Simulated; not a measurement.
**What Ca3GeO (Pm-3m) distorts into**

Wanted: the energy along a soft mode of Ca3GeO (Pm-3m) and the structure at the end.

Calculated with an electronic-structure code; DFT PBEsol, scalar-relativistic, plane waves, PAW; PAW set soft_1.

This is a report of a sequence of runs, with most program output left out.

## Step 1: The structure

Symmetry: Pm-3m, No. 221, cubic system. The conventional cell has a = 4.670 Å, b = 4.670 Å, c = 4.670 Å, α = 90.00°, β = 90.00°, γ = 90.00°. Ca has 2 O at 2.33 Å nearest. Nearest to Ge lie 12 Ca at 3.30 Å. O has 6 Ca at 2.33 Å nearest. Farther neighbours and most contacts between anions are not listed.

## Step 2: Phonons on a q mesh

The cell comes from relaxations at this level that are not shown. Stability and thermal properties need the whole zone. Linear response on a 4×4×4 q mesh gives force constants as far as a supercell of that size would.

input.yaml reads:

```yaml
crystal:
  lattice:
    - [4.6696542731, 0.0, 0.0]
    - [0.0, 4.6696542731, 0.0]
    - [0.0, 0.0, 4.6696542731]
  atoms:
    - { symbol: Ca, position: [0.5, 0.5, 0.0] }
    - { symbol: Ca, position: [0.0, 0.5, 0.5] }
    - { symbol: Ca, position: [0.5, 0.0, 0.5] }
    - { symbol: Ge, position: [0.0, 0.0, 0.0] }
    - { symbol: O, position: [0.5, 0.5, 0.5] }
kpoints:
  mp_grid: { grid: [8, 8, 8] }
hamiltonian:
  xc: pbesol
  pseudopotentials: { kind: paw, paw: { folder: soft_1 }, xc_functional: pbe }
scf:
  occupations: { method: methfessel_paxton, width: 0.2 }
output:
  eigenvalues: true
phonons:
  method: dfpt
  qmesh: [4, 4, 4]
  temperatures: { t_max: 1000, t_step: 50 }
  qpath:
    path:
      - [[0.0, 0.0, 0.0], [0.0, 0.5, 0.0], [0.5, 0.5, 0.0], [0.0, 0.0, 0.0], [0.5, 0.5, 0.5], [0.0, 0.5, 0.0]]
      - [[0.5, 0.5, 0.5], [0.5, 0.5, 0.0]]
    npoints: 10
```

On the command line:

```bash
$ dft run input.yaml --threads 4 --pin off --max-ram 10240MiB --backend cpu --events-out ev --progress --plain --runs-dir out
```

Elapsed: 13 min, on 4 threads of Intel Xeon Platinum 8488C (Sapphire Rapids), shared host; peak memory 3.9 GiB.

Numbers from this step:

* volume per atom: 20.36 Å³
* gap on the k-mesh: 0 eV
* sum-rule residual before enforcement: 2.85e-4 eV/Å²
* lowest frequency on the path: -40.30 cm⁻¹
* point group: m-3m
* highest frequency on the path or at a solved wavevector: 422.8 cm⁻¹
* highest optical mode at the zone centre (no LO-TO term): 342.5 cm⁻¹
* lowest optical zone-centre mode: 109.0 cm⁻¹
* lowest mode on the q mesh (acoustic modes at Γ apart): -40.3 cm⁻¹

Frequencies (cm⁻¹) solved at each irreducible wavevector; negative means imaginary. Frequencies by wavevector, by row:

| q in reciprocal lattice units | star | mode 1 | mode 2 | mode 3 | mode 4 | mode 13 | mode 14 | mode 15 |
| --- | --- | --- | --- | --- | --- | --- | --- | --- |
| 0 0 0 | 1 | 0 | 0 | 0 | 109 | 342.5 | 342.5 | 342.5 |
| 0 0 0.25 | 6 | 63.7 | 63.7 | 96.9 | 112.7 | 344.4 | 344.4 | 403.6 |
| 0 0 -0.5 | 3 | 99.1 | 99.1 | 99.2 | 99.2 | 346.2 | 346.2 | 422.6 |
| 0 0.25 0.25 | 12 | 75.1 | 84.9 | 110.9 | 111.8 | 344.9 | 359.9 | 393.5 |
| 0 0.25 -0.5 | 12 | 74.6 | 100.8 | 113 | 119.6 | 345.3 | 367.3 | 397.8 |
| 0 -0.5 -0.5 | 3 | -29.4 | 102.4 | 118 | 118 | 344.6 | 380.4 | 380.4 |
| 0.25 0.25 0.25 | 8 | 76.7 | 76.7 | 92.6 | 114.5 | 362.1 | 362.1 | 390.4 |
| 0.25 0.25 -0.5 | 12 | 67.5 | 79.7 | 85.2 | 111.2 | 364.6 | 379.9 | 389.6 |
| 0.25 -0.5 -0.5 | 6 | -34.7 | 71.9 | 71.9 | 111.1 | 383.6 | 383.6 | 383.9 |
| -0.5 -0.5 -0.5 | 1 | -40.3 | -40.3 | -40.3 | 116.5 | 387.5 | 387.5 | 387.5 |

Interpolated from a 4×4×4 q mesh. Phonon branches along the path, in cm⁻¹:

| point | branch 1 | branch 2 | branch 3 | branch 4 | branch 12 | branch 13 | branch 14 | branch 15 |
| --- | --- | --- | --- | --- | --- | --- | --- | --- |
| Γ | 0 | 0 | 0 | 109 | 262 | 342 | 342 | 342 |
| halfway | 64 | 64 | 97 | 113 | 273 | 344 | 344 | 404 |
| X | 99 | 99 | 99 | 99 | 276 | 346 | 346 | 423 |
| halfway | 75 | 101 | 113 | 120 | 306 | 345 | 367 | 398 |
| M | -29 | 102 | 118 | 118 | 336 | 345 | 380 | 380 |
| halfway | 75 | 85 | 111 | 112 | 293 | 345 | 360 | 394 |
| Γ | 0 | 0 | 0 | 109 | 262 | 342 | 342 | 342 |
| halfway | 77 | 77 | 93 | 114 | 304 | 362 | 362 | 390 |
| R | -40 | -40 | -40 | 116 | 370 | 388 | 388 | 388 |
| halfway | 68 | 80 | 85 | 111 | 313 | 365 | 380 | 390 |
| X | 99 | 99 | 99 | 99 | 276 | 346 | 346 | 423 |
| jump to R | -40 | -40 | -40 | 116 | 370 | 388 | 388 | 388 |
| halfway | -35 | 72 | 72 | 111 | 332 | 384 | 384 | 384 |
| M | -29 | 102 | 118 | 118 | 336 | 345 | 380 | 380 |

Symmetry leaves 10 wavevectors to solve. The lowest mode among them, the acoustic zeros apart, lies at q = (-0.5, -0.5, -0.5) and is imaginary, 40.3i cm⁻¹, so the energy falls along it.

## Step 3: The mode frozen in, largest atomic shift 0 Å

The mode followed lies at q = (0, -0.5, -0.5) with frequency 29.4i cm⁻¹, one of the unstable modes though not the softest. At small amplitude the distorted cell has space group no. 127 by a symmetry search on the positions. The undistorted cell that holds it gives the zero of energy on the same k mesh.

System of this step: Ca3GeO. Symmetry: Pm-3m, No. 221, cubic system. Conventional cell: a = 4.670 Å, b = 4.670 Å, c = 4.670 Å, α = 90.00°, β = 90.00°, γ = 90.00°. Nearest to Ca lie 2 O at 2.33 Å. Ca has 2 O at 2.33 Å nearest. Ge has 12 Ca at 3.30 Å nearest. O has 6 Ca at 2.33 Å nearest. Farther neighbours and most contacts between anions are not listed.

input.yaml reads:

```yaml
crystal:
  lattice:
    - [-4.6696542731, 0.0, 0.0]
    - [0.0, -4.6696542731, -4.6696542731]
    - [0.0, -4.6696542731, 4.6696542731]
  atoms:
    - { symbol: Ca, position: [0.5, 0.25, 0.25] }
    - { symbol: Ca, position: [0.5, 0.75, 0.75] }
    - { symbol: Ca, position: [0.0, 0.0, 0.5] }
    - { symbol: Ca, position: [0.0, 0.5, 0.0] }
    - { symbol: Ca, position: [0.5, 0.25, 0.75] }
    - { symbol: Ca, position: [0.5, 0.75, 0.25] }
    - { symbol: Ge, position: [0.0, 0.5, 0.5] }
    - { symbol: Ge, position: [0.0, 0.0, 0.0] }
    - { symbol: O, position: [0.5, 0.0, 0.5] }
    - { symbol: O, position: [0.5, 0.5, 0.0] }
kpoints:
  mp_grid: { grid: [8, 6, 6] }
hamiltonian:
  xc: pbesol
  pseudopotentials: { kind: paw, paw: { folder: soft_1 }, xc_functional: pbe }
scf:
  occupations: { method: methfessel_paxton, width: 0.2 }
output:
  forces: true
  stress: true
  eigenvalues: true
```

Run time: 7.5 s. Hardware: 4 threads; peak memory 0.84 GiB.

This step gave:

| Quantity | Value |
| --- | --- |
| pressure | 0.001733 GPa |
| energy from the undistorted cell | 0 meV/atom |

The run ends at a pressure of 0.00 GPa.

## Step 4: The mode frozen in, largest atomic shift 0.14 Å

The atoms are moved along the unstable eigenvector, the largest shift by 0.14 Å, with the cell fixed.

input.yaml, the sections that differ from step 3:

```yaml
crystal:
  lattice:
    - [-4.6696542731, 0.0, 0.0]
    - [0.0, -4.6696542731, -4.6696542731]
    - [0.0, -4.6696542731, 4.6696542731]
  atoms:
    - { symbol: Ca, position: [0.5, 0.2649904031, 0.2649904031] }
    - { symbol: Ca, position: [0.5, 0.7350095969, 0.7350095969] }
    - { symbol: Ca, position: [0.0, 0.0, 0.5] }
    - { symbol: Ca, position: [0.0, 0.5, 0.0] }
    - { symbol: Ca, position: [0.5, 0.2350095969, 0.7649904031] }
    - { symbol: Ca, position: [0.5, 0.7649904031, 0.2350095969] }
    - { symbol: Ge, position: [0.0, 0.5, 0.5] }
    - { symbol: Ge, position: [0.0, 0.0, 0.0] }
    - { symbol: O, position: [0.5, 0.0, 0.5] }
    - { symbol: O, position: [0.5, 0.5, 0.0] }
# kpoints, hamiltonian, scf, output: as in step 3
```

It took 8 s on 4 threads; peak memory 0.86 GiB.

This step gave:

```
pressure                         : 0.04921 GPa
energy from the undistorted cell : -0.314 meV/atom
```

The energy, extrapolated to zero smearing, is -0.31 meV/atom against the undistorted cell.

The run ends at a pressure of 0.05 GPa, with forces up to 0.0052 eV/Å.

## Step 5: Energy along the mode, all amplitudes (two of the runs are shown above)

An imaginary frequency means negative curvature, so the energy should fall and then rise again as anharmonic terms take over.

This step gave:

```
depth at the lowest point sampled  : 0.314 meV/atom
largest atomic shift at that point : 0.14 Å
```

Table of energy from the parent by largest atomic shift:

| largest atomic shift (Å) | energy from the parent (meV/atom) |
| --- | --- |
| 0.000 | 0 |
| 0.040 | -0.038 |
| 0.080 | -0.139 |
| 0.140 | -0.314 |
| 0.220 | -0.168 |
| 0.320 | 2.03 |
| 0.450 | 12.7 |

Displacement at unit largest shift by atom:

| atom | x (Å) | y (Å) | z (Å) | size |
| --- | --- | --- | --- | --- |
| Ca1 | 0.00 | -1.00 | 0.00 | 1.00 |
| Ca2 | 0.00 | 1.00 | 0.00 | 1.00 |
| Ca3 | 0.00 | 0.00 | 0.00 | 0.00 |
| Ca4 | 0.00 | 0.00 | 0.00 | 0.00 |
| Ca5 | 0.00 | 0.00 | 1.00 | 1.00 |
| Ca6 | 0.00 | 0.00 | -1.00 | 1.00 |
| Ge7 | 0.00 | 0.00 | 0.00 | 0.00 |
| Ge8 | 0.00 | 0.00 | 0.00 | 0.00 |
| O9 | 0.00 | 0.00 | 0.00 | 0.00 |
| O10 | 0.00 | 0.00 | 0.00 | 0.00 |

The lowest of the steps tried is at 0.14 Å, 0.314 meV/atom below the parent; the bottom of the well need not coincide with a step.

## Step 6: Relaxation from the frozen mode

Starting from the lowest point found, all atoms and the cell are let go, so that strain and other modes of the same symmetry can join in.

input.yaml, as its differences from that of step 4:

```diff
@@ -27 +27,6 @@
   eigenvalues: true
+relax:
+  adjacent_minimum: "off"
+  f_tol: 0.002
+  max_steps: 120
+  cell: { stress_tol: 0.03 }
```

The job ended after 47 s (4 threads; peak memory 0.89 GiB; 3 min of CPU time).

The steps of the relaxation:

| step | energy less that of the first step (eV) | largest force component (eV/Å) | pressure (GPa) | volume (Å³) |
| --- | --- | --- | --- | --- |
| 1 | 0.0000 | 0.0052 | 0.05 | 203.65 |
| 2 | -0.0001 | 0.0059 | -0.01 | 203.84 |
| 3 | -0.0003 | 0.0052 | 0.01 | 203.80 |
| 4 | -0.0005 | 0.0026 | 0.00 | 203.91 |
| 5 | -0.0005 | 0.0005 | 0.00 | 203.90 |
| 6* | -0.0007 | 0.0005 | 0.00 | 203.90 |

Relaxation steps marked * repeat the geometry before them on a plane-wave basis chosen anew for their cell, so energy and pressure can jump there.

The run keeps the 16 symmetry operations that it works with, so distortions that break them were not tested.

| cell as run | before | after | change |
| --- | --- | --- | --- |
| a (Å) | 4.670 | 4.680 | +0.2 % |
| b (Å) | 6.604 | 6.601 | -0.0 % |
| c (Å) | 6.604 | 6.601 | -0.0 % |
| volume (Å³/atom) | 20.36 | 20.39 | +0.1 % |

The atoms that moved most (Å, as changes of fractional coordinates times the final cell):

| atom | dx | dy | dz | length |
| --- | --- | --- | --- | --- |
| Ca6 | 0.000 | 0.000 | -0.037 | 0.037 |
| Ca5 | 0.000 | 0.000 | 0.037 | 0.037 |
| Ca1 | 0.000 | -0.037 | 0.000 | 0.037 |
| Ca2 | 0.000 | 0.037 | 0.000 | 0.037 |

Numbers from this step:

- pressure: 0.001076 GPa
- volume per atom: 20.39 Å³

The distorted start has space group P4/mbm; the relaxation ends in P4/mbm.

## Step 7: The new phase in its own primitive cell

The relaxed structure is symmetrised, reduced to its primitive cell and relaxed tightly, as its phonons need.

input.yaml, the sections that differ from step 6:

```yaml
crystal:
  lattice:
    - [6.6008605708, 0.0, 0.0]
    - [0.0, 6.6008605708, 0.0]
    - [0.0, 0.0, 4.6795719254]
  atoms:
    - { symbol: Ca, position: [0.2689902129, 0.7689902129, 0.5] }
    - { symbol: Ca, position: [0.7310097871, 0.2310097871, 0.5] }
    - { symbol: Ca, position: [0.0, 0.0, 0.0] }
    - { symbol: Ca, position: [0.5, 0.5, 0.0] }
    - { symbol: Ca, position: [0.2310097871, 0.2689902129, 0.5] }
    - { symbol: Ca, position: [0.7689902129, 0.7310097871, 0.5] }
    - { symbol: Ge, position: [0.5, 0.0, 0.0] }
    - { symbol: Ge, position: [0.0, 0.5, 0.0] }
    - { symbol: O, position: [0.0, 0.0, 0.5] }
    - { symbol: O, position: [0.5, 0.5, 0.5] }
kpoints:
  mp_grid: { grid: [6, 6, 8] }
relax:
  adjacent_minimum: "off"
  f_tol: 0.001
  max_steps: 60
  cell: { stress_tol: 0.01 }
# hamiltonian, scf, output: as in step 6
```

It took 16 s on 4 threads; peak memory 0.9 GiB; 64 s of CPU time.

Little changed from the start: no atom moved by 0.005 Å and no cell edge by 0.1 %.

Numbers from this step:

```yaml
pressure: 0.001078 GPa
```

The largest force component left is 0.34 meV/Å and the pressure is 0.001 GPa, within the tolerances set. The cell now holds 20.39 Å³/atom.

## Step 8: The phases reached

The phases reached along the modes that were followed are set side by side.

Energies are those of the first relaxation, on the mesh of the frozen mode; space group, volume and gap are those of the last relaxation. Phases, by row:

| mode frozen in | space group | energy from parent (meV/atom) | volume (Å³/atom) | gap on mesh (eV) | lowest zone-centre optical mode (cm⁻¹) | largest shift (Å) |
| --- | --- | --- | --- | --- | --- | --- |
| parent | Pm-3m | 0 | 20.36 | 0 | – | – |
| q = (-0.5, -0.5, -0.5), 40i cm⁻¹ | I4/mcm | -1.32 | 20.39 | 0.037 | -11.1 | 0.238 |
| q = (-0.5, -0.5, -0.5), 40i cm⁻¹ | R-3c | -1.42 | 20.39 | 0.038 | – | 0.202 |
| q = (-0.5, -0.5, -0.5), 40i cm⁻¹ | Imma | -1.41 | 20.39 | 0.029 | – | 0.245 |
| q = (0, -0.5, -0.5), 29i cm⁻¹ | P4/mbm | -0.38 | 20.39 | 0 | – | 0.177 |

## Step 9: Results

```yaml
unstable_mode_of_the_parent: q = (0, -0.5, -0.5), 29i cm⁻¹
depth_at_the_lowest_point_sampled: 0.314 meV/atom
largest_atomic_shift_at_that_point: 0.14 Å
space_group_reached_within_0p01_a: P4/mbm
energy_gained_over_the_parent_first_relaxation_on_the_mesh_of_the_frozen_mode: 0.380 meV/atom
volume_per_atom_phase_reached: 20.4 Å³
```

In words: Along this mode the structure falls into P4/mbm, 0.380 meV/atom below the parent. At the parent's cell the well is 0.314 meV/atom deep on the steps tried, with its lowest point at a shift of 0.14 Å. Relaxing atoms and cell changes the gain by +0.07 meV/atom against the lowest step (energies at zero smearing). The modes of the phase reached were not computed on this path. How so shallow a well moves with the k mesh was not tested. Of the 4 patterns followed to their end from this parent, this one ends 1.04 meV/atom above the lowest, R-3c. Another end point lies within 1 meV/atom; how such a difference moves with mesh and cutoff was not tested. Each path keeps the symmetry of its pattern, so a lower phase may lie along a pattern not tried. With no gap, or one that is small against the smearing, the frequencies hang on the k mesh and the smearing, most of all near Kohn anomalies. The PAW files were made for PBE and serve the other functionals too.

[Logs are printed without paths, hosts, clocks, repeated set-up lines and the standing remarks that a program may print on its own settings, such as how far it seeks lower states.]

[Hosts, paths, dates, database ids (printed as entryN), source tags and the programs' standing remarks are cut or masked in the printed files.]
